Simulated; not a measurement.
**Br_F in MgF2 (P4_2/mnm), charge −1**

Aim: the structure, spin and electronic states of Br_F in MgF2 (P4_2/mnm) with charge −1. The model is a cell of 72 host atoms with 1 F taken out and 1 Br put in.

Calculated with an electronic-structure code; plane-wave PAW DFT, PBEsol; relaxation and single points of a defect supercell at fixed charge in a uniform background.

## (1) The structure

The cell holds 72 atoms: 24 Mg, 47 F and 1 Br. Its edges and angles: a = 9.279 Å, b = 9.279 Å, c = 9.191 Å, α = 90.0°, β = 90.0°, γ = 90.0°. It derives from MgF2 (space group P4_2/mnm). Nearest the centre at fractional (0.402, 0.598, 0.500): Br28 at 0.00 Å, Mg25 at 1.99 Å, Mg62 at 2.00 Å, Mg68 at 2.00 Å, F48 at 2.58 Å, F29 at 2.82 Å, F15 at 2.82 Å, F35 at 2.82 Å. The cell carries charge −1.

Screening for the image-charge correction: ε∞ = (2.03, 2.03, 2.06), ε0 = (5.73, 5.73, 4.84), from a response run on this crystal (DFPT, PBEsol) at that run's own cell.

The cell's shortest repeat is 9.2 Å.

The run is spin-polarised, with the moment locked to 1 μB.

## (2) Relaxation, PBEsol

Random displacements of about 0.05 Å break the site symmetry at the start, so that the relaxation can reach a distorted minimum if there is one. Forces are taken at one point at (¼, ¼, ¼). The cell holds 1 electron more than the neutral one, with a uniform background that keeps it neutral on the whole. The electron count is odd, so at least one spin is unpaired; this run locks the moment at 1 μB.

qm1_M1.relax/input.yaml reads:

```yaml
crystal:
  lattice:
    - [9.27873723, 0.0, 0.0]
    - [0.0, 9.27873723, 0.0]
    - [0.0, 0.0, 9.19092355]
  atoms:
    - { symbol: Mg, position: [0.25, 0.25, 0.16666667] }
    - { symbol: Mg, position: [0.0, 0.0, 0.0] }
    - { symbol: F, position: [0.34826869, 0.34826869, 0.0] }
    - { symbol: F, position: [0.40173131, 0.09826869, 0.16666667] }
    - { symbol: F, position: [0.15173131, 0.15173131, 0.0] }
    - { symbol: F, position: [0.09826869, 0.40173131, 0.16666667] }
    - { symbol: Mg, position: [0.25, 0.25, 0.5] }
    - { symbol: Mg, position: [0.0, 0.0, 0.33333333] }
    - { symbol: F, position: [0.34826869, 0.34826869, 0.33333333] }
    - { symbol: F, position: [0.40173131, 0.09826869, 0.5] }
    - { symbol: F, position: [0.15173131, 0.15173131, 0.33333333] }
    - { symbol: F, position: [0.09826869, 0.40173131, 0.5] }
    - { symbol: Mg, position: [0.25, 0.25, 0.83333333] }
    - { symbol: Mg, position: [0.0, 0.0, 0.66666667] }
    - { symbol: F, position: [0.34826869, 0.34826869, 0.66666667] }
    - { symbol: F, position: [0.40173131, 0.09826869, 0.83333333] }
    - { symbol: F, position: [0.15173131, 0.15173131, 0.66666667] }
    - { symbol: F, position: [0.09826869, 0.40173131, 0.83333333] }
    - { symbol: Mg, position: [0.25, 0.75, 0.16666667] }
    - { symbol: Mg, position: [0.0, 0.5, 0.0] }
    - { symbol: F, position: [0.34826869, 0.84826869, 0.0] }
    - { symbol: F, position: [0.40173131, 0.59826869, 0.16666667] }
    - { symbol: F, position: [0.15173131, 0.65173131, 0.0] }
    - { symbol: F, position: [0.09826869, 0.90173131, 0.16666667] }
    - { symbol: Mg, position: [0.25, 0.75, 0.5] }
    - { symbol: Mg, position: [0.0, 0.5, 0.33333333] }
    - { symbol: F, position: [0.34826869, 0.84826869, 0.33333333] }
    - { symbol: Br, position: [0.40173131, 0.59826869, 0.5] }
    - { symbol: F, position: [0.15173131, 0.65173131, 0.33333333] }
    - { symbol: F, position: [0.09826869, 0.90173131, 0.5] }
    - { symbol: Mg, position: [0.25, 0.75, 0.83333333] }
    - { symbol: Mg, position: [0.0, 0.5, 0.66666667] }
    - { symbol: F, position: [0.34826869, 0.84826869, 0.66666667] }
    - { symbol: F, position: [0.40173131, 0.59826869, 0.83333333] }
    - { symbol: F, position: [0.15173131, 0.65173131, 0.66666667] }
    - { symbol: F, position: [0.09826869, 0.90173131, 0.83333333] }
    - { symbol: Mg, position: [0.75, 0.25, 0.16666667] }
    - { symbol: Mg, position: [0.5, 0.0, 0.0] }
    - { symbol: F, position: [0.84826869, 0.34826869, 0.0] }
    - { symbol: F, position: [0.90173131, 0.09826869, 0.16666667] }
    - { symbol: F, position: [0.65173131, 0.15173131, 0.0] }
    - { symbol: F, position: [0.59826869, 0.40173131, 0.16666667] }
    - { symbol: Mg, position: [0.75, 0.25, 0.5] }
    - { symbol: Mg, position: [0.5, 0.0, 0.33333333] }
    - { symbol: F, position: [0.84826869, 0.34826869, 0.33333333] }
    - { symbol: F, position: [0.90173131, 0.09826869, 0.5] }
    - { symbol: F, position: [0.65173131, 0.15173131, 0.33333333] }
    - { symbol: F, position: [0.59826869, 0.40173131, 0.5] }
    - { symbol: Mg, position: [0.75, 0.25, 0.83333333] }
    - { symbol: Mg, position: [0.5, 0.0, 0.66666667] }
    - { symbol: F, position: [0.84826869, 0.34826869, 0.66666667] }
    - { symbol: F, position: [0.90173131, 0.09826869, 0.83333333] }
    - { symbol: F, position: [0.65173131, 0.15173131, 0.66666667] }
    - { symbol: F, position: [0.59826869, 0.40173131, 0.83333333] }
    - { symbol: Mg, position: [0.75, 0.75, 0.16666667] }
    - { symbol: Mg, position: [0.5, 0.5, 0.0] }
    - { symbol: F, position: [0.84826869, 0.84826869, 0.0] }
    - { symbol: F, position: [0.90173131, 0.59826869, 0.16666667] }
    - { symbol: F, position: [0.65173131, 0.65173131, 0.0] }
    - { symbol: F, position: [0.59826869, 0.90173131, 0.16666667] }
    - { symbol: Mg, position: [0.75, 0.75, 0.5] }
    - { symbol: Mg, position: [0.5, 0.5, 0.33333333] }
    - { symbol: F, position: [0.84826869, 0.84826869, 0.33333333] }
    - { symbol: F, position: [0.90173131, 0.59826869, 0.5] }
    - { symbol: F, position: [0.65173131, 0.65173131, 0.33333333] }
    - { symbol: F, position: [0.59826869, 0.90173131, 0.5] }
    - { symbol: Mg, position: [0.75, 0.75, 0.83333333] }
    - { symbol: Mg, position: [0.5, 0.5, 0.66666667] }
    - { symbol: F, position: [0.84826869, 0.84826869, 0.66666667] }
    - { symbol: F, position: [0.90173131, 0.59826869, 0.83333333] }
    - { symbol: F, position: [0.65173131, 0.65173131, 0.66666667] }
    - { symbol: F, position: [0.59826869, 0.90173131, 0.83333333] }
  host:
    repeats: [2, 2, 3]
    atoms:
      - { symbol: Mg, position: [0.5, 0.5, 0.5] }
      - { symbol: Mg, position: [0.0, 0.0, 0.0] }
      - { symbol: F, position: [0.69653738, 0.69653738, 0.0] }
      - { symbol: F, position: [0.80346262, 0.19653738, 0.5] }
      - { symbol: F, position: [0.30346262, 0.30346262, 0.0] }
      - { symbol: F, position: [0.19653738, 0.80346262, 0.5] }
total_charge: -1
basis:
  ecutwfc: 420
  xc_grid: 2
hamiltonian:
  xc: pbesol
  pseudopotentials: { kind: paw, paw: { folder: soft_1 }, xc_functional: pbe }
kpoints:
  mp_grid: { grid: [1, 1, 1], shift: [0.25, 0.25, 0.25] }
magnetization:
  spin_polarized: true
  initial_magnetization: 1
  spin_locking: { lock_magnetization: hard }
scf:
  occupations: { method: fixed }
  max_iter: 100
output:
  forces: true
  charged_corrections:
    epsilon: [2.03, 2.03, 2.06]
    static_epsilon: [5.73, 5.73, 4.84]
    defect_position: [0.401731, 0.598269, 0.5]
relax:
  f_tol: 0.02
  max_steps: 80
  random_displacement: { amplitude: 0.05, seed: 8174 }
checkpoint:
  write: "../qm1_M1.relax.run"
  compress: false
  write_wavefunctions: true
  write_every: 100000
```

Started as:

```sh
$ dft run input.yaml --threads 4 --pin off --max-ram 7536MiB --backend cpu --events-out ev --progress --plain --runs-dir out
```

Numbers of over 12 decimals in the logs are rounded to 6 here.

What it wrote:

```text
[... repeated set-up lines and file paths are left out, and long positions are rounded to six places ...]
Engine: dft, aarch64-unknown-linux-gnu
Pseudopotentials: kind: paw
Pseudopotential: Mg, paw, valence charge 10, recommended cutoff 420 eV (normal), soft_1/Mg.paw
Pseudopotential: F, paw, valence charge 7, recommended cutoff 420 eV (normal), soft_1/F.paw
Pseudopotential: Br, paw, valence charge 7, recommended cutoff 420 eV (normal), soft_1/Br.paw
Functional definition: PBEsol
  exchange = pbesol_x
  correlation = pbesol_c
Crystal: 72 atoms, lattice volume = 791.292 Å³
Basis set: ecut = 420 eV, 15483 PW (Γ), exchange–correlation on 128×128×128 points (8 copies of the dense FFT grid, shifted against one another)
Bands: 361, of which v1, the nominal top of the filled ones, is band 289 counted from 1 (288 counted from 0)
Symmetry: 1 space group operations
k-points: 1
Non-local potential: Mg, projectors of the file, l = 0: 3, l = 1: 2, l = 2: 1
Non-local potential: F, projectors of the file, l = 0: 2, l = 1: 2, l = 2: 1
Non-local potential: Br, projectors of the file, l = 0: 2, l = 1: 2, l = 2: 2
PAW form: soft (Blöchl's): semilocal exchange-correlation on the pseudo side does not see the compensation charge
PAW frozen core: Mg, regenerated for the run's functional, and the local potential with it (the file was generated under x = pbe(κ = 0.804, μ = 0.219515), c = pbe(β = 0.066725))
PAW frozen core: F, regenerated for the run's functional, and the local potential with it (the file was generated under x = pbe(κ = 0.804, μ = 0.219515), c = pbe(β = 0.066725))
PAW frozen core: Br, regenerated for the run's functional, and the local potential with it (the file was generated under x = pbe(κ = 0.804, μ = 0.219515), c = pbe(β = 0.066725))
PAW one-centre angular grid: Mg, 110 points (default); XC on 64 Gauss nodes
PAW one-centre angular grid: F, 110 points (default); XC on 64 Gauss nodes
PAW one-centre angular grid: Br, 110 points (default); XC on 64 Gauss nodes
Initial density: superposition of atomic densities (chi_scale 0.1, normalization cell, long waves kept (reshape's long-wave potential 0.43 eV rms))
Starting moments: Σ|m| = 1 μB on 72 of 72 sites
Initial wavefunctions: pseudopotential atomic-orbital guess
Functional: x = pbesol(κ = 0.804, μ = 0.123457), c = pbesol(β = 0.046)
SCF iter   1: F=—  HF=-86377.202821 eV  |F-HF|=—  |Δ(HF+E_count)|=         —  Δρ=6.01e-2 (↑5.90e-2 ↓6.01e-2)  dr2=7.89e1  dr2_m=1.23e-2  M=1.000 μB ∫|m|=1.001 μB  β_m=0.30  ethr=3.10e-3  ⟨swp⟩=6.0  Hψ=2166  notcnv=0  defer=136
preconditioner: auto → Resta (q_TF=auto, 2.588 Å⁻¹)  ε∞=3.7  [insulator: Δε(μ)=1.115 eV  Ē_g=13.646 eV  n_scr=250 (ndim 8)  ℏωp=22.4 eV  f_vac=0.003  ε∞_Penn≈3.7]
spin=Collinear: Resta preconditioning applied to the charge; magnetization (m = ρ↑ − ρ↓) channel mixes plain (no charge-response kernel on spin).
SCF iter   2: F=—  HF=-86359.058165 eV  |F-HF|=—  |Δ(HF+E_count)|=    1.81e1  Δρ=3.45e-2 (↑3.34e-2 ↓3.45e-2)  dr2=3.06e1  dr2_m=6.91e-3  M=1.000 μB ∫|m|=1.002 μB  β_m=0.49  ethr=3.10e-3  ⟨swp⟩=2.0  Hψ=1313  notcnv=0  defer=137
SCF iter   3: F=—  HF=-86350.549361 eV  |F-HF|=—  |Δ(HF+E_count)|=    8.51e0  Δρ=1.07e-2 (↑1.02e-2 ↓1.07e-2)  dr2=4.39e0  dr2_m=1.13e-3  M=1.000 μB ∫|m|=1.010 μB  β_m=0.65  ethr=3.10e-3  ⟨swp⟩=3.0  Hψ=1318  notcnv=0  defer=139
SCF iter   4: F=—  HF=-86349.348492 eV  |F-HF|=—  |Δ(HF+E_count)|=    1.20e0  Δρ=2.38e-3 (↑2.31e-3 ↓2.38e-3)  dr2=2.18e-1  dr2_m=9.00e-5  M=1.000 μB ∫|m|=1.019 μB  β_m=0.73  ethr=7.61e-4  ⟨swp⟩=2.5  Hψ=1423  notcnv=0  defer=140
SCF iter   5: F=—  HF=-86349.341959 eV  |F-HF|=—  |Δ(HF+E_count)|=   6.53e-3  Δρ=9.00e-4 (↑8.82e-4 ↓9.00e-4)  dr2=1.81e-2  dr2_m=1.41e-5  M=1.000 μB ∫|m|=1.018 μB  β_m=0.87  ethr=3.79e-5  ⟨swp⟩=3.0  Hψ=1117  notcnv=0  defer=141
SCF iter   6: F=—  HF=-86349.354541 eV  |F-HF|=—  |Δ(HF+E_count)|=   1.26e-2  Δρ=4.88e-4 (↑4.88e-4 ↓4.85e-4)  dr2=4.18e-3  dr2_m=1.99e-6  M=1.000 μB ∫|m|=1.018 μB  β_m=0.74  ethr=3.14e-6  ⟨swp⟩=2.0  Hψ=1058  notcnv=0  defer=141
SCF iter   7: F=—  HF=-86349.355805 eV  |F-HF|=—  |Δ(HF+E_count)|=   1.26e-3  Δρ=1.04e-4 (↑1.03e-4 ↓1.04e-4)  dr2=2.25e-4  dr2_m=6.45e-7  M=1.000 μB ∫|m|=1.018 μB  β_m=0.87  ethr=7.25e-7  ⟨swp⟩=2.0  Hψ=1121  notcnv=0  defer=141
SCF iter   8: F=—  HF=-86349.356108 eV  |F-HF|=—  |Δ(HF+E_count)|=   3.02e-4  Δρ=2.50e-5 (↑2.25e-5 ↓2.50e-5)  dr2=1.29e-5  dr2_m=6.47e-8  M=1.000 μB ∫|m|=1.018 μB  β_m=0.82  ethr=3.90e-8  ⟨swp⟩=2.0  Hψ=1120  notcnv=0  defer=141
SCF iter   9: F=-86349.356116 eV  HF=-86349.356115 eV  |F-HF|=1.24e-6  |Δ(HF+E_count)|=   7.20e-6  Δρ=7.77e-6 (↑7.58e-6 ↓7.77e-6)  dr2=1.58e-6  dr2_m=2.03e-8  M=1.000 μB ∫|m|=1.018 μB  ethr=1.73e-9  ⟨swp⟩=3.5  Hψ=1839  notcnv=0
SCF 1 converged in 9 iterations: F = -86349.356116 eV  dr2 = 1.58e-6
  greatest PAW one-centre occupation: 1.001 electrons in one spin orbital (limit 2), on the Mg atom at site 61 (counted from 0), in its partial waves of l = 1
relax step   1: F+E_penalty+E_count = -86349.35611597 eV  Δ(F+E_penalty+E_count) = +0.000e0 eV  max|allowed force component| = 7.220e0 eV/Å  Δτ_max = 0.0000 Å  (9 SCF iters, dr2 threshold 1.00e-5 eV, accepted)
[... the SCF cycles and remarks between the steps are left out from here to the last step ...]
relax step   2: F+E_penalty+E_count = -86352.84303937 eV  Δ(F+E_penalty+E_count) = -3.487e0 eV  max|allowed force component| = 2.498e0 eV/Å  Δτ_max = 0.1948 Å  (5 SCF iters, dr2 threshold 1.00e-4 eV, accepted)
relax step   3: F+E_penalty+E_count = -86354.32357264 eV  Δ(F+E_penalty+E_count) = -1.481e0 eV  max|allowed force component| = 6.241e-1 eV/Å  Δτ_max = 0.2000 Å  (6 SCF iters, dr2 threshold 1.00e-4 eV, accepted)
relax step   4: F+E_penalty+E_count = -86354.43954583 eV  Δ(F+E_penalty+E_count) = -1.160e-1 eV  max|allowed force component| = 1.258e-1 eV/Å  Δτ_max = 0.0789 Å  (5 SCF iters, dr2 threshold 2.43e-5 eV, accepted)
relax step   5: F+E_penalty+E_count = -86354.44414696 eV  Δ(F+E_penalty+E_count) = -4.601e-3 eV  max|allowed force component| = 1.833e-2 eV/Å  Δτ_max = 0.0125 Å  (5 SCF iters, dr2 threshold 9.89e-7 eV, accepted)
relax step   6: F+E_penalty+E_count = -86354.44414705 eV  Δ(F+E_penalty+E_count) = -8.845e-8 eV  max|allowed force component| = 1.827e-2 eV/Å  Δτ_max = 0.0000 Å  (3 SCF iters, accepted)
relax step   7: F+E_penalty+E_count = -86354.44430662 eV  Δ(F+E_penalty+E_count) = -1.596e-4 eV  max|allowed force component| = 5.906e-3 eV/Å  Δτ_max = 0.0021 Å  (5 SCF iters, accepted)
relax step   8: F+E_penalty+E_count = -86354.44432406 eV  Δ(F+E_penalty+E_count) = -1.744e-5 eV  max|allowed force component| = 4.742e-3 eV/Å  Δτ_max = 0.0011 Å  (3 SCF iters, accepted)
relax step   9: F+E_penalty+E_count = -86354.44434165 eV  Δ(F+E_penalty+E_count) = -1.759e-5 eV  max|allowed force component| = 3.468e-3 eV/Å  Δτ_max = 0.0029 Å  (4 SCF iters, accepted)
relax step  10: F+E_penalty+E_count = -86354.44437277 eV  Δ(F+E_penalty+E_count) = -3.112e-5 eV  max|allowed force component| = 4.871e-3 eV/Å  Δτ_max = 0.0071 Å  (5 SCF iters, accepted)
SCF iter   1: F=—  HF=-86354.443006 eV  |F-HF|=—  |Δ(HF+E_count)|=         —  Δρ=2.78e-4 (↑2.76e-4 ↓2.78e-4)  dr2=1.46e-3  dr2_m=6.62e-7  M=1.000 μB ∫|m|=1.017 μB  β_m=0.30  ethr=2.84e-6  ⟨swp⟩=5.0  Hψ=1497  notcnv=0  defer=141
SCF iter   2: F=—  HF=-86354.442812 eV  |F-HF|=—  |Δ(HF+E_count)|=   1.94e-4  Δρ=1.96e-4 (↑1.93e-4 ↓1.96e-4)  dr2=7.24e-4  dr2_m=3.25e-7  M=1.000 μB ∫|m|=1.017 μB  β_m=0.65  ethr=2.53e-7  ⟨swp⟩=2.0  Hψ=778  notcnv=0  defer=141
SCF iter   3: F=—  HF=-86354.442651 eV  |F-HF|=—  |Δ(HF+E_count)|=   1.61e-4  Δρ=1.79e-5 (↑1.79e-5 ↓1.78e-5)  dr2=6.37e-6  dr2_m=6.33e-9  M=1.000 μB ∫|m|=1.017 μB  β_m=0.73  ethr=1.25e-7  ⟨swp⟩=2.0  Hψ=1156  notcnv=0  defer=135
SCF iter   4: F=—  HF=-86354.444472 eV  |F-HF|=—  |Δ(HF+E_count)|=   1.82e-3  Δρ=9.21e-6 (↑9.02e-6 ↓9.21e-6)  dr2=1.52e-6  dr2_m=6.09e-10  M=1.000 μB ∫|m|=1.017 μB  β_m=0.70  ethr=1.10e-9  ⟨swp⟩=2.0  Hψ=1156  notcnv=0  defer=135
SCF iter   5: F=—  HF=-86354.444472 eV  |F-HF|=—  |Δ(HF+E_count)|=   1.61e-8  Δρ=2.10e-6 (↑2.10e-6 ↓2.03e-6)  dr2=1.18e-7  dr2_m=1.68e-10  M=1.000 μB ∫|m|=1.017 μB  β_m=0.76  ethr=2.63e-10  ⟨swp⟩=2.0  Hψ=1092  notcnv=0  defer=135
SCF iter   6: F=-86354.444472 eV  HF=-86354.444472 eV  |F-HF|=5.24e-9  |Δ(HF+E_count)|=   2.52e-8  Δρ=6.66e-7 (↑6.50e-7 ↓6.66e-7)  dr2=1.15e-8  dr2_m=1.55e-11  M=1.000 μB ∫|m|=1.017 μB  ethr=1.73e-11  ⟨swp⟩=3.0  Hψ=1884  notcnv=0
SCF 11 converged in 6 iterations: F = -86354.444472 eV  dr2 = 1.15e-8
relax step  11: F+E_penalty+E_count = -86354.44447219 eV  Δ(F+E_penalty+E_count) = -9.942e-5 eV  max|allowed force component| = 6.874e-3 eV/Å  Δτ_max = 0.0268 Å  (6 SCF iters, accepted)
NSCF: frozen V_eff on 1 k-points
the band table was solved once a step of the walk had ended and its energy, with any forces and stress, was formed, with the checks that follow a solve (2954 applications of the Hamiltonian). They found nothing against the state; [...]
SCF converged after 6 iterations
Stability checked in part: among states of this total moment the steps that led to this state did not find it unstable. No probe was made; neither looks for a lower state of another moment (fixed_total_moment; see scf.lower_state_search)
Magnetization: 1.0000 μB (289.0000 up, 288.0000 down)
Absolute magnetization: 1.0192 μB (∫|ρ↑−ρ↓|, with the PAW one-centre terms)
Spin contamination: 0.0002 ħ² per cell (⟨S²⟩ above its minimum at these occupations)
Per-site moments (μB) at R_I (Å): [(0.00350328, 0.814293), (0.00341269, 0.810048), (0.00239214, 0.821200), [... 69 left out ...]
Free energy (F): -86354.444472 eV
Harris-Foulkes:  -86354.444472 eV  (|F-HF|=5.24e-9)
Internal energy: -86354.444472 eV  (E = F + TS)
E sigma→0 (E₀):  -86354.444472 eV
Fermi energy:    9.897811 (↑ 9.897811, ↓ 4.207897) eV
--- Per-component energies (eV) ---
  E_band       = -9740.676206
  E_kinetic    = 11212.249027
  E_local      = -66090.286323  (includes V_loc(G=0)·N_el)
  E_nonlocal   = 8856.402962
  E_hartree    = 23158.587057
  E_xc         = -4442.532117
  E_vxc        = -5596.146960  (∫ρ·V_xc dr)
  E_paw        = -18544.032369  (= ΣΔE_a)
  E_vpaw       = -4440.099946  (= ΣTr[D̂ρ^β])
  E_aug_tail   = 0.029312  (compensation charges beyond the density's cutoff)
  E_ewald      = -40508.361794
  E_core_change = 3.499772  (= ΣΔE_core)
  E_smearing   = -0.000000  (= −TS)
  E_closure    = -0.000000  (closes the sum)
  E_deformation_potential = -13.067797  (in the stress; not in F)
  Σ components = -86354.444472   (vs F -86354.444472, Δ=0.00e0)
--- Forces (eV/Å), atoms counted from 1 ---
  atom   1  Mg    -0.00359857     0.00153541     0.00036004
  atom   2  Mg     0.00327035    -0.00245810     0.00020193
  [... 12 atoms left out ...]
  atom  15  F     -0.00040154    -0.00514089     0.00345729
  [... 9 atoms left out ...]
  atom  25  Mg    -0.00406630     0.00562848    -0.00102185
  [... 2 atoms left out ...]
  atom  28  Br     0.00186605    -0.00243920     0.00127595
  atom  29  F     -0.00230517     0.00016538     0.00130927
  [... 3 atoms left out ...]
  atom  33  F      0.00237636    -0.00179475    -0.00157200
  [... 1 atom left out ...]
  atom  35  F     -0.00160283    -0.00000547    -0.00112282
  [... 12 atoms left out ...]
  atom  48  F      0.00675081    -0.00318523     0.00088043
  [... 13 atoms left out ...]
  atom  62  Mg     0.00195847     0.00018171    -0.00179948
  [... 5 atoms left out ...]
  atom  68  Mg    -0.00190802     0.00687480     0.00442184
  [... 2 atoms left out ...]
  atom  71  F     -0.00144193     0.00162451    -0.00085055
  [... 1 atom left out ...]
  max |Σ_I F_I| component: 1.16e-4 eV/Å
--- Charged-cell corrections in eV (Makov–Payne, q = -1.000 e, ε = [5.730, 5.730, 4.840]) ---
  F (periodic)     = -86354.444472  (uncorrected; the corrections below are reported, never added to it)
  E_corr1          = +0.406973  (monopole, q²α_M/2ε̄L, of the cell on which ε is isotropic)
  F Makov-Payne    = -86354.037499  (F + E_corr1; no measured alignment; for a localised charge, not one spread in a band: unchecked)
  no potential alignment in this run, which stands beside a crystal: run the host's input off dft write-host-input, and read the two finished runs by dft place-levels (neither reads a slab, a wire or a sheet, whose cell leaves a vacuum)
--- Band table (eV) ---
  k-point 0 ↑: bands = ["-68.1489", "-68.1460", "-68.1201", "-68.0989", [... 353 left out ...] "17.9470", "17.9762", "18.0317", "18.0983"]
  k-point 0 ↓: bands = ["-68.1454", "-68.1425", "-68.1159", "-68.0946", [... 353 left out ...] "18.0068", "18.0375", "18.0965", "18.1536"]
--- Relaxed structure (11 steps of the walk, 11 accepted, 0 SCFs on fresh bases) ---
  F+E_penalty+E_count = -86354.44447219 eV   max|allowed force component| = 6.874e-3 eV/Å
  atoms:
    - { symbol: Mg, position: [0.250470, 0.246702, 0.165620] }
    - { symbol: Mg, position: [0.001780, -0.003014, 7.260895284031999e-5] }
    [... 12 atoms left out ...]
    - { symbol: F, position: [0.361551, 0.332716, 0.673269] }
    [... 9 atoms left out ...]
    - { symbol: Mg, position: [0.217451, 0.783856, 0.500112] }
    [... 2 atoms left out ...]
    - { symbol: Br, position: [0.386204, 0.599180, 0.500168] }
    - { symbol: F, position: [0.131560, 0.669422, 0.331109] }
    [... 3 atoms left out ...]
    - { symbol: F, position: [0.332136, 0.864731, 0.668642] }
    [... 1 atom left out ...]
    - { symbol: F, position: [0.131448, 0.669611, 0.669131] }
    [... 12 atoms left out ...]
    - { symbol: F, position: [0.607156, 0.393718, 0.499962] }
    [... 13 atoms left out ...]
    - { symbol: Mg, position: [0.522012, 0.477586, 0.317347] }
    [... 5 atoms left out ...]
    - { symbol: Mg, position: [0.522131, 0.477266, 0.682710] }
    [... 2 atoms left out ...]
    - { symbol: F, position: [0.662395, 0.640091, 0.671903] }
    [... 1 atom left out ...]
```

It took 4.2 min on 4 threads of Arm Neoverse V1, shared host; peak memory 3.1 GiB; 16 min of CPU time.

(Part 1 of 2 ends here.)

[Logs are printed without paths, hosts, clocks, repeated set-up lines and the standing remarks that a program may print on its own settings, such as how far it seeks lower states.]

[Hosts, paths, dates, database ids (printed as entryN), source tags and the programs' standing remarks are cut or masked in the printed files.]

[A defect's name tells the site on which it was built; relaxed atoms can leave that site.]

[For some hosts the program warned that the k-mesh of the response run may be too coarse for force constants and the static dielectric constant; such warnings are not shown here.]
